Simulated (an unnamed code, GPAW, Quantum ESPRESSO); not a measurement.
# Angle-resolved view of the (100) face of bcc K (4-atom slab), part 5 of 7

Aim: the bands that angle-resolved photoemission would see on the (100) face of bcc K (4-atom slab), and the vacuum level.

unnamed code, Quantum ESPRESSO 7.5 and GPAW 26.7.0; DFT, LDA, plane-wave PAW, default files, scalar-relativistic (the session's first sound run).

So far, work function, upper face (eV): step 3 (relaxing the atoms, LDA) 2.42; step 4 (bands by layer, LDA) 2.39; step 6 (Quantum ESPRESSO: planar potential) 2.40.

### Step 8. Quantum ESPRESSO: bands

Level of this step: DFT, LDA, plane waves, ultrasoft GBRV pseudopotentials, scalar-relativistic (Quantum ESPRESSO).

The bands are solved at chosen points on the fixed potential, and their plane-wave coefficients give each state's share by layer.

bands.in reads:

```
&control
  calculation = 'bands'
  prefix = 'pes'
  outdir = './tmp'
  pseudo_dir = './pp'
  verbosity = 'high'
/
&system
  ibrav = 0
  nat = 4
  ntyp = 1
  ecutwfc = 40.0
  ecutrho = 200.0
  occupations = 'smearing'
  nbnd = 35
  smearing = 'fd'
  degauss = 0.00367
/
&electrons
  conv_thr = 2.4e-08
  mixing_beta = 0.3
  electron_maxstep = 120
  mixing_mode = 'local-TF'
  diago_full_acc = .true.
/
ATOMIC_SPECIES
K 39.0983 k_lda_v1.4.uspp.F.UPF
CELL_PARAMETERS angstrom
 5.225000000 0.000000000 0.000000000
 0.000000000 5.225000000 0.000000000
 0.000000000 0.000000000 20.837500000
ATOMIC_POSITIONS crystal
K 1.000000000 1.000000000 0.677778210
K 0.500000000 0.500000000 0.562687463
K 1.000000000 1.000000000 0.437312537
K 0.500000000 0.500000000 0.322221790
K_POINTS crystal
48
 0.50000000 0.50000000 0.00000000 1
 0.47500000 0.47500000 0.00000000 1
 0.45000000 0.45000000 0.00000000 1
 0.42500000 0.42500000 0.00000000 1
 0.40000000 0.40000000 0.00000000 1
 0.37500000 0.37500000 0.00000000 1
 ! [... 40 more points ...]
 0.50000000 0.42857143 0.00000000 1
 0.50000000 0.46428571 0.00000000 1
```

Run with:

```console
OMP_NUM_THREADS=1 mpirun -n 4 pw.x -nk 4 -in bands.in > bands.out
```

The program printed:

```text
[banner, memory and clock lines left out]
Program PWSCF v.7.5 starts

          URL

     Atomic positions and unit cell read from directory:
     ./tmp/pes.save/

     Message from routine setup:
     using ibrav=0 with symmetry is DISCOURAGED, use correct ibrav instead

     G-vector sticks info

     bravais-lattice index     =            0
     lattice parameter (alat)  =       9.8738  a.u.
     unit-cell volume          =    3838.9708 (a.u.)^3
     number of atoms/cell      =            4
     number of atomic types    =            1
     number of electrons       =        36.00
     number of Kohn-Sham states=           35
     kinetic-energy cutoff     =      40.0000  Ry
     charge density cutoff     =     200.0000  Ry
     Exchange-correlation=  SLA  PZ   NOGX NOGC
                           (   1   1   0   0   0   0   0)

     celldm(1)=   9.873819  celldm(2)=   0.000000  celldm(3)=   0.000000
     celldm(4)=   0.000000  celldm(5)=   0.000000  celldm(6)=   0.000000

     crystal axes: (cart. coord. in units of alat)
               a(1) = (   1.000000   0.000000   0.000000 )
               a(2) = (   0.000000   1.000000   0.000000 )
               a(3) = (   0.000000   0.000000   3.988038 )

     reciprocal axes: (cart. coord. in units 2 pi/alat)
               b(1) = (  1.000000  0.000000  0.000000 )
               b(2) = (  0.000000  1.000000  0.000000 )
               b(3) = (  0.000000  0.000000  0.250750 )

     PseudoPot. # 1 for K  read from file:
     ./pp/k_lda_v1.4.uspp.F.UPF
     Pseudo is Ultrasoft + core correction, Zval =  9.0
     Generated by new atomic code, or converted to UPF format
     Using radial grid of  841 points,  6 beta functions with:
                l(1) =   0
                l(2) =   0
                l(3) =   1
                l(4) =   1
                l(5) =   2
                l(6) =   2
     Q(r) pseudized with  6 coefficients,  rinner =    1.500   1.500   1.500
                                                       1.500   1.500

     atomic species   valence    mass     pseudopotential
     K                 9.00    39.09830     K ( 1.00)

     16 Sym. Ops., with inversion, found ( 8 have fractional translation)

                                    s                        frac. trans.

      isym =  1     identity

 cryst.   s( 1) = (     1          0          0      )
                  (     0          1          0      )
                  (     0          0          1      )

 cart.    s( 1) = (  1.0000000  0.0000000  0.0000000 )
                  (  0.0000000  1.0000000  0.0000000 )
                  (  0.0000000  0.0000000  1.0000000 )

      isym =  2     180 deg rotation - cart. axis [0,0,1]

 cryst.   s( 2) = (    -1          0          0      )
                  (     0         -1          0      )
                  (     0          0          1      )

 cart.    s( 2) = ( -1.0000000  0.0000000  0.0000000 )
                  (  0.0000000 -1.0000000  0.0000000 )
                  (  0.0000000  0.0000000  1.0000000 )

      isym =  3     180 deg rotation - cart. axis [0,1,0]

 cryst.   s( 3) = (    -1          0          0      )    f =(  0.5000000 )
                  (     0          1          0      )       (  0.5000000 )
                  (     0          0         -1      )       (  0.0000000 )

 cart.    s( 3) = ( -1.0000000  0.0000000  0.0000000 )    f =(  0.5000000 )
                  (  0.0000000  1.0000000  0.0000000 )       (  0.5000000 )
                  (  0.0000000  0.0000000 -1.0000000 )       (  0.0000000 )

      isym =  4     180 deg rotation - cart. axis [1,0,0]

 cryst.   s( 4) = (     1          0          0      )    f =(  0.5000000 )
                  (     0         -1          0      )       (  0.5000000 )
                  (     0          0         -1      )       (  0.0000000 )

 cart.    s( 4) = (  1.0000000  0.0000000  0.0000000 )    f =(  0.5000000 )
                  (  0.0000000 -1.0000000  0.0000000 )       (  0.5000000 )
                  (  0.0000000  0.0000000 -1.0000000 )       (  0.0000000 )

      isym =  5     180 deg rotation - cart. axis [1,1,0]

 cryst.   s( 5) = (     0          1          0      )    f =(  0.5000000 )
                  (     1          0          0      )       (  0.5000000 )
                  (     0          0         -1      )       (  0.0000000 )

 cart.    s( 5) = (  0.0000000  1.0000000  0.0000000 )    f =(  0.5000000 )
                  (  1.0000000  0.0000000  0.0000000 )       (  0.5000000 )
                  (  0.0000000  0.0000000 -1.0000000 )       (  0.0000000 )

      isym =  6     180 deg rotation - cart. axis [1,-1,0]

 cryst.   s( 6) = (     0         -1          0      )    f =(  0.5000000 )
                  (    -1          0          0      )       (  0.5000000 )
                  (     0          0         -1      )       (  0.0000000 )

 cart.    s( 6) = (  0.0000000 -1.0000000  0.0000000 )    f =(  0.5000000 )
                  ( -1.0000000  0.0000000  0.0000000 )       (  0.5000000 )
                  (  0.0000000  0.0000000 -1.0000000 )       (  0.0000000 )

      isym =  7      90 deg rotation - cart. axis [0,0,-1]

 cryst.   s( 7) = (     0         -1          0      )
                  (     1          0          0      )
                  (     0          0          1      )

 cart.    s( 7) = (  0.0000000  1.0000000  0.0000000 )
                  ( -1.0000000  0.0000000  0.0000000 )
                  (  0.0000000  0.0000000  1.0000000 )

      isym =  8      90 deg rotation - cart. axis [0,0,1]

 cryst.   s( 8) = (     0          1          0      )
                  (    -1          0          0      )
                  (     0          0          1      )

 cart.    s( 8) = (  0.0000000 -1.0000000  0.0000000 )
                  (  1.0000000  0.0000000  0.0000000 )
                  (  0.0000000  0.0000000  1.0000000 )

      isym =  9     inversion

 cryst.   s( 9) = (    -1          0          0      )    f =(  0.5000000 )
[...]
cart.    s( 9) = ( -1.0000000  0.0000000  0.0000000 )    f =(  0.5000000 )
[...]
isym = 10     inv. 180 deg rotation - cart. axis [0,0,1]

 cryst.   s(10) = (     1          0          0      )    f =(  0.5000000 )
[...]
cart.    s(10) = (  1.0000000  0.0000000  0.0000000 )    f =(  0.5000000 )
[...]
isym = 11     inv. 180 deg rotation - cart. axis [0,1,0]

 cryst.   s(11) = (     1          0          0      )
[...]
cart.    s(11) = (  1.0000000  0.0000000  0.0000000 )
[...]
isym = 12     inv. 180 deg rotation - cart. axis [1,0,0]

 cryst.   s(12) = (    -1          0          0      )
[...]
k(   11) = (   0.2500000   0.2500000   0.0000000), wk =   0.0416667
        k(   12) = (   0.2250000   0.2250000   0.0000000), wk =   0.0416667
        k(   13) = (   0.2000000   0.2000000   0.0000000), wk =   0.0416667
        k(   14) = (   0.1750000   0.1750000   0.0000000), wk =   0.0416667
        k(   15) = (   0.1500000   0.1500000   0.0000000), wk =   0.0416667
        k(   16) = (   0.1250000   0.1250000   0.0000000), wk =   0.0416667
[...]
cryst. coord.
[...]
k(   41) = (   0.5000000   0.2142857   0.0000000), wk =   0.0416667
        k(   42) = (   0.5000000   0.2500000   0.0000000), wk =   0.0416667
        k(   43) = (   0.5000000   0.2857143   0.0000000), wk =   0.0416667
        k(   44) = (   0.5000000   0.3214286   0.0000000), wk =   0.0416667
        k(   45) = (   0.5000000   0.3571429   0.0000000), wk =   0.0416667
        k(   46) = (   0.5000000   0.3928571   0.0000000), wk =   0.0416667
        k(   47) = (   0.5000000   0.4285714   0.0000000), wk =   0.0416667
        k(   48) = (   0.5000000   0.4642857   0.0000000), wk =   0.0416667

     Dense  grid:   183405 G-vectors     FFT dimensions: (  48,  48, 180)

     Smooth grid:   131027 G-vectors     FFT dimensions: (  40,  40, 160)

     The potential is recalculated from file :
     ./tmp/pes.save/charge-density

     Starting wfcs are   32 randomized atomic wfcs +    3 random wfcs

     Band Structure Calculation
     Davidson diagonalization with overlap

     Computing kpt #:     1  of    12 on this pool

     Computing kpt #:     2  of    12 on this pool
     c_bands:  1 eigenvalues not converged

     Computing kpt #:     3  of    12 on this pool

     Computing kpt #:     4  of    12 on this pool

     Computing kpt #:     5  of    12 on this pool
     c_bands:  1 eigenvalues not converged

     Computing kpt #:     6  of    12 on this pool
     c_bands:  1 eigenvalues not converged

     Computing kpt #:     7  of    12 on this pool
     c_bands:  1 eigenvalues not converged

     Computing kpt #:     8  of    12 on this pool
     c_bands:  1 eigenvalues not converged

     Computing kpt #:     9  of    12 on this pool
     c_bands:  1 eigenvalues not converged

     Computing kpt #:    10  of    12 on this pool
     c_bands:  1 eigenvalues not converged

     Computing kpt #:    11  of    12 on this pool
     c_bands:  1 eigenvalues not converged

     Computing kpt #:    12  of    12 on this pool
     c_bands:  1 eigenvalues not converged

     ethr =  6.67E-11,  avg # of iterations =114.7

     End of band structure calculation

          k = 0.5000 0.5000 0.0000 ( 16404 PWs)   bands (ev):

   -32.4359 -32.4359 -32.1194 -32.1194 -16.1068 -16.1068 -16.0993 -16.0993
   -16.0989 -16.0989 -15.8109 -15.8109 -15.7915 -15.7915 -15.7722 -15.7722
     0.3121   0.3121   0.5362   0.5362   0.9864   0.9864   1.0479   1.0479
     1.7043   1.7043   2.3566   2.3566   2.3792   2.3792   2.7903   2.7903
     3.5414   3.5414   4.0576

          k = 0.4750 0.4750 0.0000 ( 16426 PWs)   bands (ev):

   -32.4359 -32.4359 -32.1194 -32.1194 -16.1069 -16.1069 -16.0993 -16.0992
   -16.0989 -16.0989 -15.8111 -15.8109 -15.7917 -15.7914 -15.7722 -15.7722
     0.1738   0.3195   0.5395   0.6737   0.8173   0.9898   1.0547   1.2072
     1.6469   1.7083   2.2921   2.3841   2.3997   2.4317   2.7930   2.7955
     3.5600   3.5716   3.9997

          k = 0.4500 0.4500 0.0000 ( 16432 PWs)   bands (ev):

   -32.4359 -32.4359 -32.1194 -32.1193 -16.1070 -16.1070 -16.0991 -16.0990
   -16.0987 -16.0986 -15.8113 -15.8106 -15.7920 -15.7908 -15.7722 -15.7722
    -0.0355   0.3398   0.5494   0.6187   0.8779   1.0000   1.0744   1.3778
     1.5175   1.7204   2.1919   2.3988   2.4744   2.5045   2.8113   2.8148
     3.6168   3.6473   3.8748

          k = 0.4250 0.4250 0.0000 ( 16440 PWs)   bands (ev):

   -32.4359 -32.4359 -32.1195 -32.1193 -16.1073 -16.1072 -16.0987 -16.0985
   -16.0983 -16.0983 -15.8115 -15.8102 -15.7925 -15.7899 -15.7720 -15.7720
    -0.2490   0.3439   0.4505   0.5658   1.0169   1.0524   1.1120   1.3897
     1.5277   1.7406   2.0719   2.4232   2.4995   2.6002   2.8373   2.8844
     3.7066   3.7219   3.7442

          k = 0.4000 0.4000 0.0000 ( 16406 PWs)   bands (ev):

[...]
3.6013   3.7118   3.8558

          k = 0.3750 0.3750 0.0000 ( 16388 PWs)   bands (ev):

[...]
3.4802   3.6067   4.0298

          k = 0.3500 0.3500 0.0000 ( 16418 PWs)   bands (ev):

[...]
3.3688   3.4847   4.2287

          k = 0.3250 0.3250 0.0000 ( 16430 PWs)   bands (ev):

[...]
3.3137   3.4147   4.4363

          k = 0.3000 0.3000 0.0000 ( 16418 PWs)   bands (ev):

[...]
3.4107   3.4491   4.4595

          k = 0.2750 0.2750 0.0000 ( 16414 PWs)   bands (ev):

[...]
3.5045   3.5423   4.3924

          k = 0.2500 0.2500 0.0000 ( 16420 PWs)   bands (ev):

[...]
3.5952   3.6446   4.3055

          k = 0.2250 0.2250 0.0000 ( 16378 PWs)   bands (ev):

[...]
3.6815   3.7377   4.2192

          k = 0.2000 0.2000 0.0000 ( 16366 PWs)   bands (ev):

[...]
3.7611   3.8108   4.1219

          k = 0.1750 0.1750 0.0000 ( 16364 PWs)   bands (ev):

[...]
3.8301   3.8487   3.9802

          k = 0.1500 0.1500 0.0000 ( 16356 PWs)   bands (ev):

[...]
3.8364   3.8695   3.8845

          k = 0.1250 0.1250 0.0000 ( 16330 PWs)   bands (ev):

[...]
3.7867   3.8263   3.9210

[...]
k = 0.5000 0.2143 0.0000 ( 16438 PWs)   bands (ev):

[...]
3.5966   3.5966   3.9785

          k = 0.5000 0.2500 0.0000 ( 16430 PWs)   bands (ev):

[...]
3.6453   3.6453   3.9282

          k = 0.5000 0.2857 0.0000 ( 16424 PWs)   bands (ev):

[...]
3.7016   3.7016   3.9055

          k = 0.5000 0.3214 0.0000 ( 16422 PWs)   bands (ev):

[...]
3.7594   3.7594   3.8896

          k = 0.5000 0.3571 0.0000 ( 16414 PWs)   bands (ev):

[...]
3.8065   3.8065   3.8482

          k = 0.5000 0.3929 0.0000 ( 16424 PWs)   bands (ev):

[...]
3.7300   3.7300   3.8978

          k = 0.5000 0.4286 0.0000 ( 16416 PWs)   bands (ev):

   -32.4359 -32.4359 -32.1194 -32.1194 -16.1070 -16.1070 -16.0992 -16.0992
   -16.0984 -16.0984 -15.8110 -15.8110 -15.7913 -15.7913 -15.7721 -15.7721
     0.0993   0.0993   0.7192   0.7192   0.7951   0.7951   1.2800   1.2800
     1.6193   1.6193   2.2830   2.2830   2.5057   2.5057   2.8171   2.8171
     3.6350   3.6350   3.9688

          k = 0.5000 0.4643 0.0000 ( 16408 PWs)   bands (ev):

   -32.4359 -32.4359 -32.1194 -32.1194 -16.1068 -16.1068 -16.0992 -16.0992
   -16.0989 -16.0989 -15.8110 -15.8110 -15.7915 -15.7915 -15.7721 -15.7721
     0.2323   0.2323   0.6207   0.6207   0.8767   0.8767   1.1577   1.1577
     1.6767   1.6767   2.3276   2.3276   2.4271   2.4271   2.7945   2.7945
     3.5664   3.5664   4.0309

     XML data file, pseudopotentials, collected wavefunctions

```

A(k,E), total over k along the path and E. Zero: Fermi level.

Values in eV⁻¹, 12 rows by 16 columns, each cell a mean:
```
4.86 4.39 4.07 4.85 4.79 4.09 3.58 3.92 4.51 4.63 4.85 5.17 4.89 3.89 4.11 4.87
3.76 4.45 4.63 3.93 3.44 3.19 3.09 3.11 3.04 2.96 2.88 2.78 3.27 4.48 4.63 3.78
5.34 4.36 3.69 2.96 2.22 1.85 1.70 1.81 2.28 2.48 2.29 2.24 2.28 2.55 3.86 5.25
1.85 1.94 1.43 1.23 1.17 1.11 1.07 1.09 1.18 1.66 2.29 2.29 2.43 2.80 2.44 1.91
0.26 0.57 1.19 1.30 1.07 0.93 0.88 0.90 1.03 1.23 1.58 1.79 1.57 0.91 0.39 0.26
0.11 0.13 0.22 0.68 1.05 1.25 1.32 1.29 1.13 0.87 0.35 0.21 0.18 0.15 0.12 0.11
0.06 0.07 0.08 0.10 0.16 0.27 0.36 0.31 0.20 0.12 0.09 0.08 0.08 0.07 0.07 0.06
0.04 0.04 0.05 0.05 0.06 0.07 0.07 0.07 0.06 0.06 0.05 0.05 0.05 0.05 0.04 0.04
0.03 0.03 0.03 0.03 0.03 0.04 0.04 0.04 0.04 0.04 0.03 0.03 0.03 0.03 0.03 0.03
0.02 0.02 0.02 0.02 0.02 0.03 0.03 0.03 0.03 0.02 0.02 0.02 0.02 0.02 0.02 0.02
0.02 0.02 0.02 0.02 0.02 0.02 0.02 0.02 0.02 0.02 0.02 0.02 0.02 0.02 0.02 0.02
0.01 0.01 0.01 0.01 0.01 0.01 0.01 0.02 0.01 0.01 0.01 0.01 0.01 0.01 0.01 0.01
```
Columns: k along the path (Å⁻¹) from 0 to 2.05; rows upwards: E (eV) from -7.7 to 3.28.

Peaks of A(k,E) at the labelled points: for each region the eleven nearest the zero at most, each over 6 % of that point's highest, and the highest may be left out; weight and spread sum the levels within three half widths or 0.3 eV, so near peaks share levels. Peaks of the spectral function, the first 40 of 49 rows:

| point | weight on | E (eV) | A (1/eV) | weight near the peak | rms spread of levels (eV) |
| --- | --- | --- | --- | --- | --- |
| M | total | 0.72 | 5.8 | 8 | 0.308 |
| M | total | 1.24 | 7.374 | 6 | 0.228 |
| M | total | 1.94 | 4.507 | 2 | 0 |
| M | total | 2.6 | 7.491 | 6 | 0.199 |
| M | total | 2.98 | 4.865 | 6 | 0.199 |
| M | top | 1.24 | 2.378 | 1.638 | 0.181 |
| M | top | 1.94 | 1.475 | 0.642 | 0 |
| M | top | 2.6 | 2.928 | 2.258 | 0.19 |
| M | middle | 0.7 | 1.783 | 1.591 | 0.212 |
| M | middle | 1.94 | 1.032 | 0.559 | 0 |
| M | middle | 2.6 | 0.728 | 0.686 | 0.214 |
| M | middle | 3 | 0.751 | 0.686 | 0.214 |
| Γ | total | -2.08 | 1.769 | 1 | 0 |
| Γ | total | -1.36 | 1.824 | 1 | 0 |
| Γ | total | -0.3 | 1.83 | 1 | 0 |
| Γ | total | 0.68 | 1.981 | 1 | 0 |
| Γ | total | 1.7 | 3.377 | 4 | 0.292 |
| Γ | total | 2.2 | 2.979 | 4 | 0.379 |
| Γ | total | 2.7 | 2.865 | 2 | 0.232 |
| Γ | top | -2.08 | 0.311 | 0.159 | 0 |
| Γ | top | -1.36 | 0.62 | 0.356 | 0 |
| Γ | top | -0.3 | 0.618 | 0.348 | 0 |
| Γ | top | 0.68 | 0.556 | 0.285 | 0 |
| Γ | top | 1.94 | 0.871 | 1.087 | 0.31 |
| Γ | top | 2.2 | 0.872 | 0.972 | 0.328 |
| Γ | top | 2.7 | 0.577 | 0.519 | 0.219 |
| Γ | middle | -2.08 | 0.539 | 0.329 | 0 |
| Γ | middle | -0.3 | 0.398 | 0.23 | 0 |
| Γ | middle | 0.68 | 0.229 | 0.102 | 0 |
| Γ | middle | 1.7 | 0.673 | 0.555 | 0.204 |
| Γ | middle | 3.36 | 2.252 | 2.029 | 0.233 |
| X | total | -0.6 | 3.592 | 2 | 0 |
| X | total | 0.02 | 3.709 | 2 | 0 |
| X | total | 1 | 3.688 | 2 | 0 |
| X | total | 1.82 | 3.899 | 2 | 0 |
| X | total | 2.52 | 4.364 | 4 | 0.284 |
| X | total | 3.14 | 7.755 | 6 | 0.148 |
| X | top | -0.6 | 0.622 | 0.306 | 0 |
| X | top | 0.02 | 1.199 | 0.679 | 0 |
| X | top | 1 | 1.279 | 0.713 | 0 |

Levels are drawn here with a half width of 0.2 eV, so heights of A(k,E) don't compare between steps with other widths.

(Continued in part 6 of 7.)

[Logs are printed without paths, hosts, clocks, repeated set-up lines and the standing remarks that a program may print on its own settings, such as how far it seeks lower states.]

[Hosts, paths, dates, database ids (printed as entryN), source tags and the programs' standing remarks are cut or masked in the printed files.]

[Maps of the electrostatic potential energy from the unnamed code leave out the sawtooth potential of an applied field or a dipole correction, so their vacuum need not be flat; work functions include it.]
